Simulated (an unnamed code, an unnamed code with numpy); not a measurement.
# Ca2Pb: pressure against V/V0, fitted and tested on a withheld row

System: Ca2Pb, 2 Ca and 1 Pb in the cell, space group Fm-3m. Cell as run: a = 5.323, b = 5.323, c = 5.323 Å, angles 60.0, 60.0, 60.0°, 3 atoms. From the study “Ca2Pb: band edges against volume”.

Method: DFT PBEsol, scalar-relativistic, plane waves, PAW (unnamed code). Settings shared by all rows: cutoff 420 eV, 6×6×6 k-mesh. Semilocal functionals usually give gaps that are too small, and light masses that are too light along with them. Spin–orbit coupling is left out, which can shift and split bands of the heavier elements.

Results; the value marked ? is withheld:

```
V/V0  pressure (GPa)
0.85            7.03
 0.9            4.05
0.94            2.17
0.97               ?
1.03           -0.85
1.06           -1.58
```

Q: What pressure should the row at V/V0 = 0.97 hold? Fit a suitable law to the other rows.

**Law.** The bulk modulus is B = −dP/d ln V, and it changes with volume, so the pressure is fitted as a parabola in u = ln(V/0.97). In symbols, P = c0 + c1 u + c2 u², with pressure in GPa.

**Fit.** Least squares on 5 rows gives c0 = 0.97416, c1 = -35.4927 and c2 = 77.9442.

```
V/V0          u  computed     fit  computed − fit
0.85   -0.13206      7.03   7.021           0.009
 0.9  -0.074901      4.05   4.070          -0.020
0.94  -0.031416      2.17   2.166           0.004
1.03   0.060018     -0.85  -0.875           0.025
1.06   0.088728     -1.58  -1.561          -0.019
```

At V = 0.97, where u = 0, the slope gives B = −dP/d ln V = 35.5 GPa. The fit crosses zero pressure at u = 0.0293, V = 0.9989.

**Prediction.** At V/V0 = 0.97, u = 0, so the law predicts 0.974 GPa. The computed value is 1.01 GPa, 0.036 above the prediction. The row lies between fitted rows, so this is an interpolation. The miss is 2.1 times the rms residual of the fit, 0.017.

Measured cost of this study's runs, whether or not they are used above (unnamed code, PBEsol, Ca2Pb, 3 atoms, cutoff 420 eV), all on 4 threads of Arm Neoverse V1, shared host:

| run | k-mesh | dense mesh | runs | wall time |
| --- | --- | --- | --- | --- |
| SCF | 4×4×4 | – | 1 | 0.57 s |
| cell relaxation | 6×6×6 | – | 2 | 1.6 to 3.1 s each |
| SCF | 6×6×6 | – | 6 | 0.79 to 1 s each |
| SCF, dense-mesh levels and bands, from a saved state | 6×6×6 | 10×10×10 | 6 | 2.5 to 2.7 s each |
| SCF and states at listed k-points, from a saved state | 6×6×6 | – | 14 | 1.1 to 5.9 s each |

[Launcher and loader lines and one remark on files are left out of these logs.]

[Logs are printed without paths, hosts, clocks, repeated set-up lines and the standing remarks that a program may print on its own settings, such as how far it seeks lower states.]

[Hosts, paths, dates, database ids (printed as entryN), source tags and the programs' standing remarks are cut or masked in the printed files.]
